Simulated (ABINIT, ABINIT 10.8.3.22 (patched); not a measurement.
## KMgF3 (Pm-3m): one start, several treatments of the self-energy

Aim: compare treatments of exchange, screening and correlation for the gap of KMgF3 (Pm-3m).

Method: PBE and many-body steps on it, plane waves, in ABINIT 10.8.3.22 (patched build).

### 1. Set-up

Symmetry: Pm-3m, No. 221, cubic system. The conventional cell has a = 3.986 Å, b = 3.986 Å, c = 3.986 Å, α = 90.00°, β = 90.00°, γ = 90.00°. Nearest to K lie 12 F at 2.82 Å. Nearest to Mg lie 6 F at 1.99 Å. Nearest to F lie 2 Mg at 1.99 Å and 4 K at 2.82 Å. Farther neighbours and most contacts between anions are not listed.

The cell and positions come from the Crystallography Open Database and are kept as given unless a step says otherwise.

### 2. Empty states on the mesh, 2×2×2 mesh, 73 bands

This step: ABINIT 10.8.3.22 (patched build); DFT, PBE, plane waves, norm-conserving pseudopotentials.

The sums over transitions need many empty states on a uniform mesh; this step solves for them.

Contents of run.abi:

```
acell 3*1.0 Angstrom
rprim 
  3.985900000000 0.000000000000 0.000000000000
  0.000000000000 3.985900000000 0.000000000000
  0.000000000000 0.000000000000 3.985900000000
ntypat 3
znucl 19 12 9
natom 5
typat 1 2 3 3 3
xred 
  0.500000000000 0.500000000000 0.500000000000
  0.000000000000 0.000000000000 0.000000000000
  0.500000000000 0.000000000000 0.000000000000
  0.000000000000 0.500000000000 0.000000000000
  0.000000000000 0.000000000000 0.500000000000
pp_dirpath "pseudos"
pseudos "K.upf, Mg.upf, F.upf"
ecut 38
ngkpt 2 2 2
nshiftk 1
shiftk 0 0 0
kptopt 1
chksymbreak 0
iscf -2
irdden 1
istwfk *1
nband 73
nbdbuf 6
tolwfr 1e-09
nstep 60
prtvol 0
indata_prefix "in"
outdata_prefix "out"
tmpdata_prefix "tmp"
```

Started as:

```sh
$ abinit run.abi > log
```

Numbers of over 12 decimals in the logs are rounded to 6 here.

The log of the run:

```text
.Version 10.8.3.22 of ABINIT. v10.8.2 released Aug 2026.

 Symmetries : space group Pm -3 m (#221); Bravais cP (primitive cubic)
[... echo of the input left out ...]
== DATASET  1 ==================================================================
-   mpi_nproc: 1, omp_nthreads: -1 (-1 if OMP is not activated)

--- !DatasetInfo
iteration_state: {dtset: 1, }
dimensions: {natom: 5, nkpt: 4, mband: 73, nsppol: 1, nspinor: 1, nspden: 1, mpw: 4801, }
cutoff_energies: {ecut:  38.0, pawecutdg:  -1.0, }
[...]
1.57789    1.57789    1.59241    1.59241    1.59241    1.61035    1.61035    1.61035
   1.67415    1.67415    1.73302    1.73302    1.73302    1.74657    1.74657    1.74657
   1.83974
 prteigrs : prtvol=0 or 1, do not print more k-points.

== END DATASET(S) ==============================================================
================================================================================

 -outvars: echo values of variables after computation  --------
            nband          73
             nkpt           4
          spgroup         221
 [... the other variables as echoed above ...]

 Calculation completed.
```

Elapsed: 33 s, on 1 MPI rank of Arm Neoverse V1, shared host; peak memory 0.09 GiB.

This step gave:

| Item | Value |
| --- | --- |
| gap | 7.354 eV |
| k of the valence top | 0.5, 0.5, 0.5 |
| k of the conduction bottom | 0, 0, 0 |
| least direct gap | 7.679 eV |
| k points computed | 4 |
| lowest point of the top converged band, above the valence top | 44.71 eV |

On this mesh the gap is 7.354 eV.

The density comes from a self-consistent run that is not shown.

### 3. Screening, 2×2×2 mesh, 67 bands, screening to 122.5 eV

The RPA dielectric matrix is built and inverted for each q.

This step: RPA screening on PBE, plane waves, norm-conserving pseudopotentials.

Changes to run.abi since step 2:

```diff
@@ -23,10 +23,11 @@
 chksymbreak 0
-iscf -2
-irdden 1
 istwfk *1
-nband 73
-nbdbuf 6
-tolwfr 1e-09
-nstep 60
-prtvol 0
+occopt 1
+irdwfk 1
+optdriver 3
+nband 67
+ecuteps 4.5
+inclvkb 2
+awtr 1
+symchi 1
 indata_prefix "in"
```

Started as:

```sh
$ abinit run.abi > log
```

The log of the run:

```text
.Version 10.8.3.22 of ABINIT. v10.8.2 released Aug 2026.

 Symmetries : space group Pm -3 m (#221); Bravais cP (primitive cubic)
[... echo of the input left out ...]
== DATASET  1 ==================================================================
-   mpi_nproc: 1, omp_nthreads: -1 (-1 if OMP is not activated)

--- !DatasetInfo
iteration_state: {dtset: 1, }
dimensions: {natom: 5, nkpt: 4, mband: 67, nsppol: 1, nspinor: 1, nspden: 1, mpw: 4801, }
cutoff_energies: {ecut:  38.0, pawecutdg:  -1.0, }
electrons: {nelect:   4.00000000E+01, charge:   0.00000000E+00, occopt:   1.00000000E+00, tsmear:   1.00000000E-02, }

 SCREENING: Calculation of the susceptibility and dielectric matrices

 Based on a program developped by R.W. Godby, V. Olevano, G. Onida, and L. Reining.
 Incorporated in ABINIT by V. Olevano, G.-M. Rignanese, and M. Torrent.
.Using double precision arithmetic ; gwpc =  8

[... cell and pseudopotentials left out ...]
--------------------------------------------------------------------------------

 ==== K-mesh for the wavefunctions ====
 Number of points in the irreducible wedge :     4
[... list of points left out ...]
 Together with 48 symmetry operations and time-reversal symmetry
 yields     8 points in the full Brillouin Zone.

 ==== Q-mesh for the screening function ====
 Number of points in the irreducible wedge :     4
[... list of points left out ...]
 Together with 48 symmetry operations and time-reversal symmetry
 yields     8 points in the full Brillouin Zone.

 setmesh: FFT mesh size selected  =    27x   27x   27
          total number of points  =        19683

 vcoul_init : cutoff-mode = AUXILIARY_FUNCTION
 q-points for optical limit:   1
     1)      0.000010    0.000020    0.000030

- screening: taking advantage of time-reversal symmetry
- Maximum band index for partially occupied states nbvw = 20
- Remaining bands to be divided among processors   nbcw = 47
- Number of bands treated by each node ~47

 Number of electrons calculated from density =   40.0000; Expected =   40.0000
 average of density, n =  0.093602
 r_s =    1.3663
 omega_plasma =   29.5119 [eV]

 calculating chi0 at frequencies [eV] :
  1    0.000000E+00    0.000000E+00
  2    0.000000E+00    2.951194E+01

--------------------------------------------------------------------------------
  q-point number  1        q = ( 0.000000, 0.000000, 0.000000) [r.l.u.]
--------------------------------------------------------------------------------
[... chi0 elements left out ...]
 For q-point:  0.000010 0.000020 0.000030
  dielectric constant =   2.0219
  dielectric constant without local fields =   2.1606

  Average fulfillment of the sum rule on Im[epsilon] for q-point    1 :     33.88  [%]
[... wings left out ...]
  q-point number  2        q = ( 0.500000, 0.000000, 0.000000) [r.l.u.]
--------------------------------------------------------------------------------
[... chi0 elements left out ...]
  Average fulfillment of the sum rule on Im[epsilon] for q-point    2 :     41.64  [%]

 [... 2 further q-points ...]
```

Elapsed: 17 s, on 1 MPI rank; peak memory 0.22 GiB.

Numbers from this step:

| Item | Value |
| --- | --- |
| ε∞ with local fields, on this mesh, along the program's q direction | 2.022 |
| the same without local fields | 2.161 |
| plasma frequency | 29.51 eV |
| plane waves in the screening matrix | 179 |

Local fields lower ε∞ by 6 %. On a Γ-centred mesh this coarse the value itself is usually too large, while a short band sum pulls it down.

### 4. G0W0, Godby-Needs plasmon pole

The self-energy is evaluated for the states that the input lists, and the levels follow from it, in one-shot runs by the linearised quasiparticle equation.

This step: G0W0 on PBE, plane waves, norm-conserving pseudopotentials.

Changes to run.abi since step 3:

```diff
@@ -26,8 +26,17 @@
 irdwfk 1
-optdriver 3
+optdriver 4
 nband 67
+gwcalctyp 0
+ecutsigx 38
+symsigma 1
+nkptgw 2
+kptgw 
+  0.5000000000 0.5000000000 0.5000000000
+  0.0000000000 0.0000000000 0.0000000000
+bdgw 
+  18 23
+  18 23
 ecuteps 4.5
-inclvkb 2
-awtr 1
-symchi 1
+irdscr 1
+ppmodel 1
 indata_prefix "in"
```

Started as:

```sh
$ abinit run.abi > log
```

The log of the run:

```text
.Version 10.8.3.22 of ABINIT. v10.8.2 released Aug 2026.

 Symmetries : space group Pm -3 m (#221); Bravais cP (primitive cubic)
[... echo of the input left out ...]
== DATASET  1 ==================================================================
-   mpi_nproc: 1, omp_nthreads: -1 (-1 if OMP is not activated)

--- !DatasetInfo
iteration_state: {dtset: 1, }
dimensions: {natom: 5, nkpt: 4, mband: 67, nsppol: 1, nspinor: 1, nspden: 1, mpw: 4801, }
cutoff_energies: {ecut:  38.0, pawecutdg:  -1.0, }
electrons: {nelect:   4.00000000E+01, charge:   0.00000000E+00, occopt:   1.00000000E+00, tsmear:   1.00000000E-02, }

 SIGMA: Calculation of the GW corrections

 Based on a program developped by R.W. Godby, V. Olevano, G. Onida, and L. Reining.
 Incorporated in ABINIT by V. Olevano, G.-M. Rignanese, and M. Torrent.
.Using double precision arithmetic ; gwpc =  8

[... cell and pseudopotentials left out ...]
--------------------------------------------------------------------------------

 ==== K-mesh for the wavefunctions ====
 Number of points in the irreducible wedge :     4
[... list of points left out ...]
 Together with 48 symmetry operations and time-reversal symmetry
 yields     8 points in the full Brillouin Zone.

 ==== Q-mesh for screening function ====
 Number of points in the irreducible wedge :     4
[... list of points left out ...]
 Together with 48 symmetry operations and time-reversal symmetry
 yields     8 points in the full Brillouin Zone.

 vcoul_init : cutoff-mode = AUXILIARY_FUNCTION
 q-points for optical limit:   1
     1)      0.000010    0.000020    0.000030
 setmesh: FFT mesh size selected  =    45x   45x   45
          total number of points  =        91125

 Number of electrons calculated from density =   40.0000; Expected =   40.0000
 average of density, n =  0.093602
 r_s =    1.3663
 omega_plasma =   29.5119 [eV]

 === KS Band Gaps ===
  >>>> For spin  1
   Minimum direct gap =   7.6793 [eV], located at k-point      :   0.0000  0.0000  0.0000
   Fundamental gap    =   7.3534 [eV], Top of valence bands at :   0.5000  0.5000  0.5000
                                       Bottom of conduction at :   0.0000  0.0000  0.0000
 SIGMA fundamental parameters:
 PLASMON POLE MODEL  1
 number of plane-waves for SigmaX                 4801
 number of plane-waves for SigmaC and W            179
 number of plane-waves for wavefunctions          4801
 number of bands                                    67
 number of independent spin polarizations            1
 number of spinorial components                      1
 number of k-points in IBZ                           4
 number of q-points in IBZ                           4
 number of symmetry operations                      48
 number of k-points in BZ                            8
 number of q-points in BZ                            8
 number of frequencies for dSigma/dE                 9
 frequency step for dSigma/dE [eV]                0.25
 number of omega for Sigma on real axis              0
 max omega for Sigma on real axis  [eV]           0.00
 zcut for avoiding poles [eV]                     0.10

 EPSILON^-1 parameters (SCR file):
 dimension of the eps^-1 matrix on file            179
 dimension of the eps^-1 matrix used               179
 number of plane-waves for wavefunctions          4801
 number of bands                                    67
 number of q-points in IBZ                           4
 number of frequencies                               2
 number of real frequencies                          1
 number of imag frequencies                          1

 matrix elements of self-energy operator (all in [eV])

 Perturbative Calculation

--- !SelfEnergy_ee
iteration_state: {dtset: 1, }
kpoint     : [   0.500,    0.500,    0.500, ]
spin       : 1
KS_gap     :   10.483
QP_gap     :   15.159
Delta_QP_KS:    4.676
data: !SigmaeeData |
     Band     E0 <VxcDFT>   SigX SigC(E0)      Z dSigC/dE  Sig(E)    E-E0       E
       18   0.825 -22.989 -30.354   5.008   0.830  -0.205 -24.945  -1.956  -1.131
       19   0.825 -22.989 -30.354   5.008   0.830  -0.205 -24.945  -1.956  -1.131
       20   0.825 -22.989 -30.354   5.008   0.830  -0.205 -24.945  -1.956  -1.131
       21  11.308 -11.314  -5.632  -2.655   0.898  -0.113  -8.595   2.720  14.028
       22  11.308 -11.314  -5.632  -2.655   0.898  -0.113  -8.595   2.720  14.028
       23  11.308 -11.314  -5.632  -2.655   0.898  -0.113  -8.595   2.720  14.028

--- !SelfEnergy_ee
iteration_state: {dtset: 1, }
kpoint     : [   0.000,    0.000,    0.000, ]
spin       : 1
KS_gap     :    7.679
QP_gap     :   11.457
Delta_QP_KS:    3.778
data: !SigmaeeData |
     Band     E0 <VxcDFT>   SigX SigC(E0)      Z dSigC/dE  Sig(E)    E-E0       E
[...]
21   8.179 -10.716  -6.020  -2.705   0.898  -0.113  -8.927   1.789   9.967
       22  10.942 -10.106  -4.678  -2.614   0.902  -0.109  -7.570   2.537  13.479
       23  10.942 -10.106  -4.678  -2.614   0.902  -0.109  -7.570   2.537  13.479

== END DATASET(S) ==============================================================
================================================================================

 -outvars: echo values of variables after computation  --------
           etotal      0.0000000000E+00
            nband          67
             nkpt           4
          spgroup         221
 [... the other variables as echoed above ...]

 Calculation completed.
```

Elapsed: 9.3 s, on 1 MPI rank; peak memory 0.25 GiB.

Numbers from this step:

| Item | Value |
| --- | --- |
| G0W0 gap on the points computed | 11.10 eV |
| starting gap on the mesh | 7.354 eV |
| k of the valence top | 0.5, 0.5, 0.5 |
| k of the conduction bottom | 0, 0, 0 |
| Z at the valence top | 0.83 |
| Z at the conduction bottom | 0.898 |
| least direct G0W0 gap on the computed points | 11.46 eV |

The gap on the mesh goes from 7.35 eV to 11.10 eV, a correction of +3.74 eV.

### 5. G0W0, Hybertsen-Louie plasmon pole

Changes to run.abi since step 4:

```diff
@@ -40,3 +40,3 @@
 irdscr 1
-ppmodel 1
+ppmodel 2
 indata_prefix "in"
```

Started as:

```sh
$ abinit run.abi > log
```

The log of the run:

```text
.Version 10.8.3.22 of ABINIT. v10.8.2 released Aug 2026.

 Symmetries : space group Pm -3 m (#221); Bravais cP (primitive cubic)
[... echo of the input left out ...]
== DATASET  1 ==================================================================
-   mpi_nproc: 1, omp_nthreads: -1 (-1 if OMP is not activated)

--- !DatasetInfo
iteration_state: {dtset: 1, }
dimensions: {natom: 5, nkpt: 4, mband: 67, nsppol: 1, nspinor: 1, nspden: 1, mpw: 4801, }
cutoff_energies: {ecut:  38.0, pawecutdg:  -1.0, }
electrons: {nelect:   4.00000000E+01, charge:   0.00000000E+00, occopt:   1.00000000E+00, tsmear:   1.00000000E-02, }

 SIGMA: Calculation of the GW corrections

 Based on a program developped by R.W. Godby, V. Olevano, G. Onida, and L. Reining.
 Incorporated in ABINIT by V. Olevano, G.-M. Rignanese, and M. Torrent.
.Using double precision arithmetic ; gwpc =  8

[... cell and pseudopotentials left out ...]
--------------------------------------------------------------------------------

 ==== K-mesh for the wavefunctions ====
 Number of points in the irreducible wedge :     4
[... list of points left out ...]
 Together with 48 symmetry operations and time-reversal symmetry
 yields     8 points in the full Brillouin Zone.

 ==== Q-mesh for screening function ====
 Number of points in the irreducible wedge :     4
[... list of points left out ...]
 Together with 48 symmetry operations and time-reversal symmetry
 yields     8 points in the full Brillouin Zone.

 vcoul_init : cutoff-mode = AUXILIARY_FUNCTION
 q-points for optical limit:   1
     1)      0.000010    0.000020    0.000030
 setmesh: FFT mesh size selected  =    45x   45x   45
          total number of points  =        91125

 Number of electrons calculated from density =   40.0000; Expected =   40.0000
[...]
number of omega for Sigma on real axis              0
 max omega for Sigma on real axis  [eV]           0.00
 zcut for avoiding poles [eV]                     0.10

 EPSILON^-1 parameters (SCR file):
 dimension of the eps^-1 matrix on file            179
 dimension of the eps^-1 matrix used               179
 number of plane-waves for wavefunctions          4801
 number of bands                                    67
 number of q-points in IBZ                           4
 number of frequencies                               2
 number of real frequencies                          1
 number of imag frequencies                          1

 matrix elements of self-energy operator (all in [eV])

 Perturbative Calculation

--- !SelfEnergy_ee
iteration_state: {dtset: 1, }
kpoint     : [   0.500,    0.500,    0.500, ]
spin       : 1
KS_gap     :   10.483
QP_gap     :   15.755
Delta_QP_KS:    5.272
data: !SigmaeeData |
     Band     E0 <VxcDFT>   SigX SigC(E0)      Z dSigC/dE  Sig(E)    E-E0       E
       18   0.825 -22.989 -30.354   4.481   0.897  -0.115 -25.576  -2.587  -1.762
       19   0.825 -22.989 -30.354   4.481   0.897  -0.115 -25.576  -2.587  -1.762
       20   0.825 -22.989 -30.354   4.481   0.897  -0.115 -25.576  -2.587  -1.762
[...]
--- !SelfEnergy_ee
iteration_state: {dtset: 1, }
kpoint     : [   0.000,    0.000,    0.000, ]
spin       : 1
KS_gap     :    7.679
QP_gap     :   11.932
Delta_QP_KS:    4.252
data: !SigmaeeData |
     Band     E0 <VxcDFT>   SigX SigC(E0)      Z dSigC/dE  Sig(E)    E-E0       E
[...]
22  10.942 -10.106  -4.678  -2.750   0.933  -0.072  -7.607   2.499  13.441
       23  10.942 -10.106  -4.678  -2.750   0.933  -0.072  -7.607   2.499  13.441

== END DATASET(S) ==============================================================
================================================================================

 -outvars: echo values of variables after computation  --------
           etotal      0.0000000000E+00
            nband          67
             nkpt           4
          spgroup         221
 [... the other variables as echoed above ...]

 Calculation completed.
```

It took 9.2 s on 1 MPI rank; peak memory 0.25 GiB.

Numbers from this step:

| Property | Result |
| --- | --- |
| G0W0 gap on the points computed | 11.60 eV |
| starting gap on the mesh | 7.354 eV |
| k of the valence top | 0.5, 0.5, 0.5 |
| k of the conduction bottom | 0, 0, 0 |
| Z at the valence top | 0.897 |
| Z at the conduction bottom | 0.931 |
| least direct G0W0 gap on the computed points | 11.93 eV |

Against G0W0 in ABINIT (2×2×2 mesh, 67 bands, screening to 122.5 eV, Godby-Needs plasmon pole), the gap moves by +0.500 eV.

### 6. G0W0, von der Linden-Horsch plasmon pole

Changes to run.abi since step 5:

```diff
@@ -40,3 +40,3 @@
 irdscr 1
-ppmodel 2
+ppmodel 3
 indata_prefix "in"
```

Started as:

```sh
$ abinit run.abi > log
```

The log of the run:

```text
.Version 10.8.3.22 of ABINIT. v10.8.2 released Aug 2026.

 Symmetries : space group Pm -3 m (#221); Bravais cP (primitive cubic)
[... echo of the input left out ...]
== DATASET  1 ==================================================================
-   mpi_nproc: 1, omp_nthreads: -1 (-1 if OMP is not activated)

--- !DatasetInfo
iteration_state: {dtset: 1, }
dimensions: {natom: 5, nkpt: 4, mband: 67, nsppol: 1, nspinor: 1, nspden: 1, mpw: 4801, }
cutoff_energies: {ecut:  38.0, pawecutdg:  -1.0, }
[...]
Band     E0 <VxcDFT>   SigX SigC(E0)      Z dSigC/dE  Sig(E)    E-E0       E
[...]
22  10.942 -10.106  -4.678  -2.752   0.942  -0.061  -7.584   2.523  13.464
       23  10.942 -10.106  -4.678  -2.752   0.942  -0.061  -7.584   2.523  13.464

== END DATASET(S) ==============================================================
================================================================================

 -outvars: echo values of variables after computation  --------
           etotal      0.0000000000E+00
            nband          67
             nkpt           4
          spgroup         221
 [... the other variables as echoed above ...]

 Calculation completed.
```

Elapsed: 6 s, on 1 MPI rank; peak memory 0.25 GiB.

Numbers from this step:

| Quantity | Value |
| --- | --- |
| G0W0 gap on the points computed | 11.24 eV |
| starting gap on the mesh | 7.354 eV |
| k of the valence top | 0.5, 0.5, 0.5 |
| k of the conduction bottom | 0, 0, 0 |
| least direct G0W0 gap on the computed points | 11.61 eV |

Against G0W0 in ABINIT (2×2×2 mesh, 67 bands, screening to 122.5 eV, Godby-Needs plasmon pole), the gap moves by +0.145 eV.

[end of part 1 of 3]

[Paths, hosts, dates, memory and timing lines, banners, echoed tables and standing remarks are left out of the program output.]

[Logs are printed without paths, hosts, clocks, repeated set-up lines and the standing remarks that a program may print on its own settings, such as how far it seeks lower states.]

[Runs of the session that timed out or met a known fault of the program may be left out.]

[Hosts, paths, dates, database ids (printed as entryN), source tags and the programs' standing remarks are cut or masked in the printed files.]

[G0W0 gaps are taken among the corrected bands and points alone; a level outside them can change the order at an edge.]

[Where the unnamed code stands beside ABINIT at settings called matched, ABINIT's density can come from a denser mesh and the files from another edition; pairs whose starting gaps differed by over 0.03 eV were left out, so agreement reads better than it is.]
